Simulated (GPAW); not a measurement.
# WO3 (P6/mmm): G0W0 with GPAW, start to end

Wanted: ground state, empty states, screening and self-energy for WO3 (P6/mmm).

Method: LDA and many-body steps on it, plane waves, in GPAW 26.7.0.

## 1. Starting point

Symmetry: P6/mmm, No. 191, hexagonal system. The conventional cell has a = 7.298 Å, b = 7.298 Å, c = 3.899 Å, α = 90.00°, β = 90.00°, γ = 120.00°. Nearest to W lie 6 O at 1.89 to 1.95 Å. Nearest to O lie 2 W at 1.95 Å. O has 2 W at 1.89 Å nearest. Farther neighbours and most contacts between anions are not listed.

The cell and positions come from the Crystallography Open Database and are kept as given unless a step says otherwise. Spin-orbit coupling is left out unless a step names it.

## 2. Ground state

This step: GPAW 26.7.0; DFT, LDA, plane waves, PAW.

The ground-state density comes first.

Input file run.py:

```python
import json
import numpy as np
from gpaw.mpi import world
from ase import Atoms
from gpaw import GPAW, PW, FermiDirac

atoms = Atoms(['W', 'W', 'W', 'O', 'O', 'O', 'O', 'O', 'O', 'O', 'O', 'O'],
    cell=[[7.2980000000, 0.0000000000, 0.0000000000],
      [-3.6490000000, 6.3202533968, 0.0000000000],
      [0.0000000000, 0.0000000000, 3.8990000000]],
    scaled_positions=[[0.5000000000, 0.0000000000, 0.0000000000],
      [0.5000000000, 0.5000000000, 0.0000000000],
      [0.0000000000, 0.5000000000, 0.0000000000],
      [0.5000000000, 0.0000000000, 0.5000000000],
      [0.5000000000, 0.5000000000, 0.5000000000],
      [0.0000000000, 0.5000000000, 0.5000000000],
      [0.2120000000, 0.4240000000, 0.0000000000],
      [0.7880000000, 0.2120000000, 0.0000000000],
      [0.5760000000, 0.7880000000, 0.0000000000],
      [0.7880000000, 0.5760000000, 0.0000000000],
      [0.2120000000, 0.7880000000, 0.0000000000],
      [0.4240000000, 0.2120000000, 0.0000000000]],
    pbc=(True, True, True))
calc = GPAW(mode=PW(600),
    xc='LDA',
    kpts={'size': (3, 3, 6), 'gamma': True},
    occupations=FermiDirac(0.001),
    nbands=-12,
    convergence={'density': 1e-6, 'bands': -3},
    maxiter=100,
    txt='gs.txt')
atoms.calc = calc
res = {'energy': atoms.get_potential_energy()}
kpts = calc.get_ibz_k_points()
res['kpts'] = kpts
res['eigenvalues'] = [calc.get_eigenvalues(kpt=k) for k in range(len(kpts))]
res['n_electrons'] = calc.get_number_of_electrons()
calc.write('gs.gpw')

if world.rank == 0:
    with open('result.json', 'w') as f:
        json.dump(res, f, default=lambda x: x.tolist())
```

Started as:

```sh
$ mpirun -n 8 gpaw python run.py
```

Numbers of over 12 decimals in the logs are rounded to 6 here.

Output:

```text
__  _  _
 | _ |_)|_||  |
 |__||  | ||/\| - 26.7.0

Input parameters:
  mode=PW(ecut=600.0),
  convergence={'density': 1e-06, 'bands': -3},
  kpts=MonkhorstPack(size=(3, 3, 6), gamma=True),
  maxiter=100,
  nbands=-12,
  occupations=Occupations(name='fermi-dirac', width=0.001, fixmagmom=False),
  xc=XC(name='LDA')
  [... matrices ...]
Diagonalizing LCAO Hamiltonian
Converting LCAO to pw mode

         O         O
            O      O
         W         W O O
              O    O     O
                     W

Atoms  # Å, Bohr magnetons
|    | symbol |         x |        y |        z |    initial magnetic moments |
|  0 |      W |  3.649000 | 0.000000 | 0.000000 | ( 0.0000,  0.0000,  0.0000) |
|  1 |      W |  1.824500 | 3.160127 | 0.000000 | ( 0.0000,  0.0000,  0.0000) |
|  2 |      W | -1.824500 | 3.160127 | 0.000000 | ( 0.0000,  0.0000,  0.0000) |
|  3 |      O |  3.649000 | 0.000000 | 1.949500 | ( 0.0000,  0.0000,  0.0000) |
|  4 |      O |  1.824500 | 3.160127 | 1.949500 | ( 0.0000,  0.0000,  0.0000) |
|  5 |      O | -1.824500 | 3.160127 | 1.949500 | ( 0.0000,  0.0000,  0.0000) |
|  6 |      O | -0.000000 | 2.679787 | 0.000000 | ( 0.0000,  0.0000,  0.0000) |
|  7 |      O |  4.977236 | 1.339894 | 0.000000 | ( 0.0000,  0.0000,  0.0000) |
|  8 |      O |  1.328236 | 4.980360 | 0.000000 | ( 0.0000,  0.0000,  0.0000) |
|  9 |      O |  3.649000 | 3.640466 | 0.000000 | ( 0.0000,  0.0000,  0.0000) |
| 10 |      O | -1.328236 | 4.980360 | 0.000000 | ( 0.0000,  0.0000,  0.0000) |
| 11 |      O |  2.320764 | 1.339894 | 0.000000 | ( 0.0000,  0.0000,  0.0000) |

Unit cell  # Å
| periodic |         x |        y |        z |  lengths |     angles |
|      yes |  7.298000 | 0.000000 | 0.000000 | 7.298000 |  90.000000 |
|      yes | -3.649000 | 6.320253 | 0.000000 | 7.298000 |  90.000000 |
|      yes |  0.000000 | 0.000000 | 3.899000 | 3.899000 | 120.000000 |

Number of symmetries: 24
Symmetry operations  # r_c * U_cc + t_c -> r_c
|    | kind |            matrix            |
|  0 |  σ   |  1, 1, 0,  0,-1, 0,  0, 0, 1 |
|  1 |  C2  |  1, 1, 0,  0,-1, 0,  0, 0,-1 |
|  2 |  C6  |  1, 1, 0, -1, 0, 0,  0, 0, 1 |
|  3 |  S6  |  1, 1, 0, -1, 0, 0,  0, 0,-1 |
|  4 |  E   |  1, 0, 0,  0, 1, 0,  0, 0, 1 |
|  5 |  σ   |  1, 0, 0,  0, 1, 0,  0, 0,-1 |
|  6 |  σ   |  1, 0, 0, -1,-1, 0,  0, 0, 1 |
|  7 |  C2  |  1, 0, 0, -1,-1, 0,  0, 0,-1 |
|  8 |  σ   |  0, 1, 0,  1, 0, 0,  0, 0, 1 |
|  9 |  C2  |  0, 1, 0,  1, 0, 0,  0, 0,-1 |
| 10 |  C3  |  0, 1, 0, -1,-1, 0,  0, 0, 1 |
| 11 |  S3  |  0, 1, 0, -1,-1, 0,  0, 0,-1 |
| 12 |  C6  |  0,-1, 0,  1, 1, 0,  0, 0, 1 |
| 13 |  S6  |  0,-1, 0,  1, 1, 0,  0, 0,-1 |
| 14 |  σ   |  0,-1, 0, -1, 0, 0,  0, 0, 1 |
| 15 |  C2  |  0,-1, 0, -1, 0, 0,  0, 0,-1 |
| 16 |  σ   | -1, 0, 0,  1, 1, 0,  0, 0, 1 |
| 17 |  C2  | -1, 0, 0,  1, 1, 0,  0, 0,-1 |
| 18 |  C2  | -1, 0, 0,  0,-1, 0,  0, 0, 1 |
| 19 |  i   | -1, 0, 0,  0,-1, 0,  0, 0,-1 |
| 20 |  C3  | -1,-1, 0,  1, 0, 0,  0, 0, 1 |
| 21 |  S3  | -1,-1, 0,  1, 0, 0,  0, 0,-1 |
| 22 |  σ   | -1,-1, 0,  0, 1, 0,  0, 0, 1 |
| 23 |  C2  | -1,-1, 0,  0, 1, 0,  0, 0,-1 |

BZ-sampling:
  Number of BZ points: 54
  Number of IBZ points: 12

  Monkhorst-Pack size: [3, 3, 6]
  Monkhorst-Pack shift: [0.0, 0.0, 0.083333]

K-points  # in reciprocal-cell coordinates
|     |                                coordinates |     weight |
|   0 | (  0.00000000,   0.00000000,   0.00000000) | 0.01851852 |
|   1 | (  0.00000000,   0.00000000,   0.16666667) | 0.03703704 |
|   2 | (  0.00000000,   0.00000000,   0.33333333) | 0.03703704 |
|   3 | (  0.00000000,   0.00000000,   0.50000000) | 0.01851852 |
|   4 | (  0.33333333,   0.00000000,   0.00000000) | 0.11111111 |
|   5 | (  0.33333333,   0.00000000,   0.16666667) | 0.22222222 |
|   6 | (  0.33333333,   0.00000000,   0.33333333) | 0.22222222 |
|   7 | (  0.33333333,   0.00000000,   0.50000000) | 0.11111111 |
|   8 | (  0.33333333,   0.33333333,   0.00000000) | 0.03703704 |
|   9 | (  0.33333333,   0.33333333,   0.16666667) | 0.07407407 |
| ... |                                            |            |
|  11 | (  0.33333333,   0.33333333,   0.50000000) | 0.03703704 |

Plane wave coefficients: 6081
Cutoff: 600.0 eV

Spin-components: 1 (collinear spins)
Bands:           60
Projectors:      63
Spin-degeneracy: 2
Datatype:        complex128

  Storage: CPU
  Wave functions: 70_053_120 bytes (8_756_640 per core)
  Projectors: 37_361_664 bytes (4_670_208 per core)
  [... matrices ...]
Parallelization:
  kpt:    4
  domain: 2
  band:   1

Density:
  Valence electrons: 96.0
  Components: 1
  Grid points: [42 42 24]
  Charge: 0.0  # |e|

Potential:
  Grid points: [42 42 24]

species:
  W:
    name:    Tungsten
    Z:       74.0
    valence: 14
    core:    60
    charge:  0.0  # [|e|]
    compensation charges:
      type: gauss
      rc: 0.40  # [Å]
      lmax: 2
    cutoffs:
      filter: 2.36  # [Å]
      core: 3.02  # [Å]
    projectors
    | kind |    occ | energy [eV] | rcut [Å] |
    |   5s |  2.000 |     -79.053 |    1.344 |
    |   6s |  2.000 |      -5.886 |    1.344 |
    |   5p |  6.000 |     -43.417 |    1.355 |
    |   6p |  0.000 |      -1.469 |    1.355 |
    |   5d |  4.000 |      -4.693 |    1.228 |
    |    d |        |      22.518 |    1.228 |

    Using partial waves for W as LCAO basis

  O:
    name:    Oxygen
    Z:       8.0
    valence: 6
    core:    2
    charge:  0.0  # [|e|]
    compensation charges:
      type: gauss
      rc: 0.21  # [Å]
      lmax: 2
    cutoffs:
      filter: 1.17  # [Å]
      core: 0.83  # [Å]
    projectors
    | kind |    occ | energy [eV] | rcut [Å] |
    |   2s |  2.000 |     -23.752 |    0.688 |
    |   2p |  4.000 |      -9.195 |    0.598 |
    |    s |        |       3.459 |    0.688 |
    |    p |        |      18.016 |    0.598 |
    |    d |        |       0.000 |    0.619 |

    Using partial waves for O as LCAO basis

Reference energy: -1333799.491256  # eV

eigensolver:
  PPCG
  Converge bands: -3
  niter=2

density mixing:
  MSR1-Mixer
  Pratt-step length: 0.05
  Maximum mixing coefficient: 0.75
  Old densities: 10
  SVD Regularization: 0.005
  Good broyden scale: 1.0
  Trust region scale: 1.0
  Backstep threshold: 4.0
  History deletion threshold: 6.0
  Fourier metric: weight=20.0, sigma=0.015

occupation numbers:
  Fermi-Dirac:
    width: 0.0010  # eV

poisson solver:
  ecut: 4800.0  # eV

xc functional:
  name: None

Initialization done in: 1.962 s

convergence criteria:
- Maximum integral of absolute [dens]ity change: 1e-06 electrons / valence electron
- Maximum [total energy] change in last 3 cyles: 0.0005 eV / valence electron
- Maximum integral of absolute [eigenst]ate change: 4e-08 eV^2 / valence electron
maximum number of iterations: 100

SCF iterations
|iter     |     time |      energy | eigst |  dens |
|iter:   1|  | -136.257189 | +0.30 |       |
|iter:   2|  | -130.344756 | -0.82 | -0.77 |
|iter:   3|  | -117.961764 | +0.28 | -0.83 |
|iter:   4|  | -117.523156 | -1.03 | -1.39 |
|iter:   5|  | -117.382040 | -1.76 | -1.64 |
|iter:   6|  | -117.360853 | -2.34 | -2.08 |
|iter:   7|  | -117.349354c| -3.06 | -2.41 |
|iter:   8|  | -117.349059c| -4.02 | -3.10 |
|iter:   9|  | -117.349033c| -5.06 | -3.60 |
|iter:  10|  | -117.349032c| -5.55 | -4.17 |
|iter:  11|  | -117.349032c| -5.96 | -4.94 |
|iter:  12|  | -117.349032c| -6.35 | -5.36 |
|iter:  13|  | -117.349032c| -6.60 | -6.02c|
|iter:  14|  | -117.349032c| -6.96 | -6.73c|
|iter:  15|  | -117.349032c| -7.24 | -7.24c|
|iter:  16|  | -117.349032c| -7.58c| -7.50c|

Converged in 16 steps
SCF loop duration: 17.560 s (1.097 s/step)
Energy contributions relative to reference atoms: (reference = -1333799.491256)
  [... matrices ...]
Energy contributions:
  Kinetic:          57.691433
  Coulomb:         -82.726921
  Zero:              1.250822
  External:          0.000000
  Xc:              -93.564366
  Entropy:          -0.000000
  Spinorbit:         0.000000
  ----------------------------
  Free energy:    -117.349032
  Extrapolated:   -117.349032

dipole moment: (-24.021522, -41.606497, -109.720755)  # |e|*Ang

Fermi level: 1.976
Eigenvalues  # (at kpt = [0.000, 0.000, 0.000])
| band index |      eig [eV] | occ [0-2] |
|          0 |       -72.729 |     2.000 |
|        ... |               |           |
|         40 |         0.566 |     2.000 |
|         41 |         0.566 |     2.000 |
|         42 |         0.649 |     2.000 |
|         43 |         0.649 |     2.000 |
|         44 |         0.801 |     2.000 |
|         45 |         0.961 |     2.000 |
|         46 |         1.002 |     2.000 |
|         47 |         1.002 |     2.000 |
|         48 |         2.396 |     0.000 |
[...]
|         52 |         4.280 |     0.000 |
|         53 |         5.944 |     0.000 |
|         54 |         6.050 |     0.000 |
|         55 |         6.050 |     0.000 |
|        ... |               |           |
|         59 |         7.851 |     0.000 |

Gap: 0.484 eV
Transition (v -> c):
  (s=0, k=3, n=47, [0.00, 0.00, 0.50]) -> (s=0, k=0, n=48, [0.00, 0.00, 0.00])
Direct/indirect transitions are different
Direct gap: 1.393 eV
Transition at: (s=0, k=0, n=47, [0.00, 0.00, 0.00])
# Writing to gs.gpw (mode='')
  [... matrices ...]
```

It took 21 s on 8 MPI ranks of Arm Neoverse V2, shared host; peak memory 1.7 GiB.

This step gave:

```yaml
total_energy: -117.3490 eV
gap: 0.4842 eV
k_of_the_valence_top: 0, 0, 0.5
k_of_the_conduction_bottom: 0, 0, 0
least_direct_gap: 1.393 eV
```

The gap is indirect, with the least direct gap 0.91 eV higher.

## 3. Bands along the symmetry lines

Levels along a band path, at the cheap level, show where the edges lie and whether the meshes to come will hold them.

Input file run.py:

```python
import json
import numpy as np
from gpaw.mpi import world
from gpaw import GPAW

path = [[0.000000, 0.000000, 0.000000],
    [0.062500, 0.000000, 0.000000],
    [0.125000, 0.000000, 0.000000],
    [0.187500, 0.000000, 0.000000],
    [0.250000, 0.000000, 0.000000],
    [0.312500, 0.000000, 0.000000],
    [0.375000, 0.000000, 0.000000],
    [0.437500, 0.000000, 0.000000],
    [0.500000, 0.000000, 0.000000],
    [0.479167, 0.041667, 0.000000],
    [0.458333, 0.083333, 0.000000],
    [0.437500, 0.125000, 0.000000],
    [0.416667, 0.166667, 0.000000],
    [0.395833, 0.208333, 0.000000],
    [0.375000, 0.250000, 0.000000],
    [0.354167, 0.291667, 0.000000],
    [0.333333, 0.333333, 0.000000],
    [0.291667, 0.291667, 0.000000],
    [0.250000, 0.250000, 0.000000],
    [0.208333, 0.208333, 0.000000],
    [0.166667, 0.166667, 0.000000],
    [0.125000, 0.125000, 0.000000],
    [0.083333, 0.083333, 0.000000],
    [0.041667, 0.041667, 0.000000],
    [0.000000, 0.000000, 0.000000],
    [0.000000, 0.000000, 0.062500],
    [0.000000, 0.000000, 0.125000],
    [0.000000, 0.000000, 0.187500],
    [0.000000, 0.000000, 0.250000],
    [0.000000, 0.000000, 0.312500],
    [0.000000, 0.000000, 0.375000],
    [0.000000, 0.000000, 0.437500],
    [0.000000, 0.000000, 0.500000],
    [0.062500, 0.000000, 0.500000],
    [0.125000, 0.000000, 0.500000],
    [0.187500, 0.000000, 0.500000],
    [0.250000, 0.000000, 0.500000],
    [0.312500, 0.000000, 0.500000],
    [0.375000, 0.000000, 0.500000],
    [0.437500, 0.000000, 0.500000],
    [0.500000, 0.000000, 0.500000],
    [0.479167, 0.041667, 0.500000],
    [0.458333, 0.083333, 0.500000],
    [0.437500, 0.125000, 0.500000],
    [0.416667, 0.166667, 0.500000],
    [0.395833, 0.208333, 0.500000],
    [0.375000, 0.250000, 0.500000],
    [0.354167, 0.291667, 0.500000],
    [0.333333, 0.333333, 0.500000],
    [0.291667, 0.291667, 0.500000],
    [0.250000, 0.250000, 0.500000],
    [0.208333, 0.208333, 0.500000],
    [0.166667, 0.166667, 0.500000],
    [0.125000, 0.125000, 0.500000],
    [0.083333, 0.083333, 0.500000],
    [0.041667, 0.041667, 0.500000],
    [0.000000, 0.000000, 0.500000],
    [0.500000, 0.000000, 0.500000],
    [0.500000, 0.000000, 0.437500],
    [0.500000, 0.000000, 0.375000],
    [0.500000, 0.000000, 0.312500],
    [0.500000, 0.000000, 0.250000],
    [0.500000, 0.000000, 0.187500],
    [0.500000, 0.000000, 0.125000],
    [0.500000, 0.000000, 0.062500],
    [0.500000, -0.000000, 0.000000],
    [0.333333, 0.333333, 0.500000],
    [0.333333, 0.333333, 0.437500],
    [0.333333, 0.333333, 0.375000],
    [0.333333, 0.333333, 0.312500],
    [0.333333, 0.333333, 0.250000],
    [0.333333, 0.333333, 0.187500],
    [0.333333, 0.333333, 0.125000],
    [0.333333, 0.333333, 0.062500],
    [0.333333, 0.333333, 0.000000]]
calc = GPAW('gs.gpw').fixed_density(kpts=path,
    symmetry='off',
    nbands=58,
    convergence={'bands': 54},
    txt='bands.txt')
res = {}
kpts = calc.get_ibz_k_points()
res['kpts'] = kpts
res['eigenvalues'] = [calc.get_eigenvalues(kpt=k) for k in range(len(kpts))]
res['n_electrons'] = calc.get_number_of_electrons()

if world.rank == 0:
    with open('result.json', 'w') as f:
        json.dump(res, f, default=lambda x: x.tolist())
```

Started as:

```sh
$ mpirun -n 8 gpaw python run.py
```

Output:

```text
Diagonalizing LCAO Hamiltonian
Converting LCAO to pw mode
convergence criteria:
- Maximum integral of absolute [eigenst]ate change: 4e-08 eV^2 / valence electron
maximum number of iterations: 100

SCF iterations
|iter     |     time |      energy | eigst |  dens |
|iter:   1|  |             | +0.27 |       |
|iter:   2|  |             | -1.22 |       |
|iter:   3|  |             | -2.25 |       |
[...]
|iter:  12|  |             | -6.94 |       |
|iter:  13|  |             | -7.32 |       |
|iter:  14|  |             | -7.61c|       |
SCF steps: 14
  __  _  _
 | _ |_)|_||  |
 |__||  | ||/\| - 26.7.0

Input parameters:
  mode=PW(ecut=600.0),
  convergence={'bands': 54},
  gpts=array([42, 42, 24]),
  kpts=KPoints(kpts=array([[ 0.      ,  0.      ,  0.      ],
         [ 0.0625  ,  0.      ,  0.      ],
         [ 0.125   ,  0.      ,  0.      ],
         [ 0.1875  ,  0.      ,  0.      ],
[...]
[ 0.479167,  0.041667,  0.      ],
         [ 0.458333,  0.083333,  0.      ],
[...]
[ 0.416667,  0.166667,  0.      ],
[...]
[ 0.5     ,  0.      ,  0.0625  ],
         [ 0.5     , -0.      ,  0.      ],
[...]
[ 0.333333,  0.333333,  0.125   ],
         [ 0.333333,  0.333333,  0.0625  ],
         [ 0.333333,  0.333333,  0.      ]])),
  maxiter=100,
  nbands=58,
  occupations=Occupations(name='fermi-dirac', width=0.001, fixmagmom=False),
  parallel={},
  symmetry=Symmetry(point_group=False, time_reversal=False),
  xc=XC(name='LDA')
  [... matrices ...]
timing:  # [seconds]
  Total: 0.028  # ━━━━━━━━━━━━━━━━━━━━━━━━━━━━━━━━━━━━━━━━━━━━━━━━━━━━━━━━━━━
```

Run time: 87 s. Hardware: 8 MPI ranks; peak memory 2.7 GiB.

This step gave:

```
gap                        : 0.4842 eV
k of the valence top       : 0, 0, 0.5
k of the conduction bottom : 0, 0, 0
least direct gap           : 1.385 eV
```

The gap is 0.484 eV, as in the run before at this level.

Electronic bands along the path, in eV, zero at the top of the highest filled band:

| point | band 45 | band 46 | band 47 | band 48 | band 49 | band 50 | band 51 | band 52 |
| --- | --- | --- | --- | --- | --- | --- | --- | --- |
| Γ | -1.11 | -0.95 | -0.91 | -0.91 | 0.48 | 0.61 | 0.61 | 2.37 |
| halfway | -1.19 | -1.03 | -1.02 | -0.92 | 0.56 | 1.32 | 1.32 | 2.56 |
| M | -1.19 | -0.93 | -0.87 | -0.82 | 0.56 | 2.50 | 2.57 | 2.58 |
| halfway | -1.23 | -1.11 | -0.95 | -0.73 | 0.95 | 2.10 | 2.24 | 2.48 |
| K | -1.33 | -1.09 | -1.09 | -0.68 | 1.67 | 1.67 | 1.87 | 2.39 |
| halfway | -1.25 | -1.08 | -1.05 | -0.89 | 0.90 | 1.00 | 1.74 | 2.54 |
| Γ | -1.11 | -0.95 | -0.91 | -0.91 | 0.48 | 0.61 | 0.61 | 2.37 |
| halfway | -1.32 | -0.67 | -0.60 | -0.60 | 2.37 | 2.39 | 2.39 | 2.44 |
| A | -1.31 | -0.07 | 0.00 | 0.00 | 2.40 | 2.40 | 3.72 | 3.77 |
| halfway | -1.17 | -0.18 | -0.11 | -0.02 | 2.58 | 2.83 | 3.75 | 3.88 |
| L | -0.59 | -0.55 | -0.44 | -0.03 | 2.62 | 3.50 | 3.75 | 4.12 |
| halfway | -0.69 | -0.44 | -0.33 | -0.07 | 2.52 | 3.66 | 3.80 | 4.08 |
| H | -0.84 | -0.31 | -0.22 | -0.22 | 2.45 | 3.95 | 3.95 | 3.97 |
| halfway | -1.05 | -0.25 | -0.08 | -0.06 | 2.57 | 2.98 | 3.78 | 3.83 |
| A | -1.31 | -0.07 | 0.00 | 0.00 | 2.40 | 2.40 | 3.72 | 3.77 |
| jump to L | -0.59 | -0.55 | -0.44 | -0.03 | 2.62 | 3.50 | 3.75 | 4.12 |
| halfway | -0.78 | -0.68 | -0.65 | -0.64 | 2.42 | 2.60 | 3.21 | 3.32 |
| M | -1.19 | -0.93 | -0.87 | -0.82 | 0.56 | 2.50 | 2.57 | 2.58 |
| jump to H | -0.84 | -0.31 | -0.22 | -0.22 | 2.45 | 3.95 | 3.95 | 3.97 |
| halfway | -0.70 | -0.68 | -0.64 | -0.64 | 2.42 | 2.76 | 2.76 | 2.95 |
| K | -1.33 | -1.09 | -1.09 | -0.68 | 1.67 | 1.67 | 1.87 | 2.39 |

## 4. Empty states on the mesh, 3×3×4 mesh, 1165 bands

The sums over transitions need many empty states on a uniform mesh; this step solves for them.

Input file run.py:

```python
import json
import numpy as np
from gpaw.mpi import world
from gpaw import GPAW

calc = GPAW('gs.gpw').fixed_density(kpts={'size': (3, 3, 4), 'gamma': True},
    parallel={'domain': 1, 'band': 1},
    txt='nscf.txt')
calc.diagonalize_full_hamiltonian(nbands=1165)
calc.write('full.gpw', mode='all')
res = {}
kpts = calc.get_ibz_k_points()
res['kpts'] = kpts
res['eigenvalues'] = [calc.get_eigenvalues(kpt=k) for k in range(len(kpts))]
res['n_electrons'] = calc.get_number_of_electrons()

if world.rank == 0:
    with open('result.json', 'w') as f:
        json.dump(res, f, default=lambda x: x.tolist())
```

Started as:

```sh
$ mpirun -n 8 gpaw python run.py
```

Output:

```text
Diagonalizing LCAO Hamiltonian
Converting LCAO to pw mode
convergence criteria:
- Maximum integral of absolute [eigenst]ate change: 4e-08 eV^2 / valence electron
maximum number of iterations: 100

SCF iterations
|iter     |     time |      energy | eigst |  dens |
|iter:   1|  |             | +0.40 |       |
|iter:   2|  |             | -0.93 |       |
|iter:   3|  |             | -1.79 |       |
[...]
|iter:  15|  |             | -7.07 |       |
|iter:  16|  |             | -7.25 |       |
|iter:  17|  |             | -7.57c|       |
SCF steps: 17
  __  _  _
 | _ |_)|_||  |
 |__||  | ||/\| - 26.7.0

Input parameters:
  mode=PW(ecut=600.0),
  convergence={'density': 1e-06, 'bands': -3},
  gpts=array([42, 42, 24]),
  kpts=MonkhorstPack(size=(3, 3, 4), gamma=True),
  maxiter=100,
  nbands=60,
  occupations=Occupations(name='fermi-dirac', width=0.001, fixmagmom=False),
  parallel={'domain': 1, 'band': 1},
  xc=XC(name='LDA')
Matrix size: 6081x6081
# Writing to full.gpw (mode='all')
  [... matrices ...]

timing:  # [seconds]
  Total: 386.615  # ━━━━━━━━━━━━━━━━━━━━━━━━━━━━━━━━━━━━━━━━━━━━━━━━━━━━━━━━━
```

Run time: 6.8 min. Hardware: 8 MPI ranks; peak memory 20 GiB.

Numbers from this step:

```yaml
gap: 0.4842 eV
k_of_the_valence_top: 0, 0, 0.5
k_of_the_conduction_bottom: 0, 0, 0
least_direct_gap: 1.393 eV
k_points_computed: 9
lowest_point_of_the_top_converged_band_above_the_valence_top: 188.8809 eV
```

On this mesh the gap is 0.484 eV.

(Continued in part 2 of 2.)

[Paths, hosts, dates, memory and timing lines, banners, echoed tables and standing remarks are left out of the program output.]

[Logs are printed without paths, hosts, clocks, repeated set-up lines and the standing remarks that a program may print on its own settings, such as how far it seeks lower states.]

[Runs of the session that timed out or met a known fault of the program may be left out.]

[Hosts, paths, dates, database ids (printed as entryN), source tags and the programs' standing remarks are cut or masked in the printed files.]
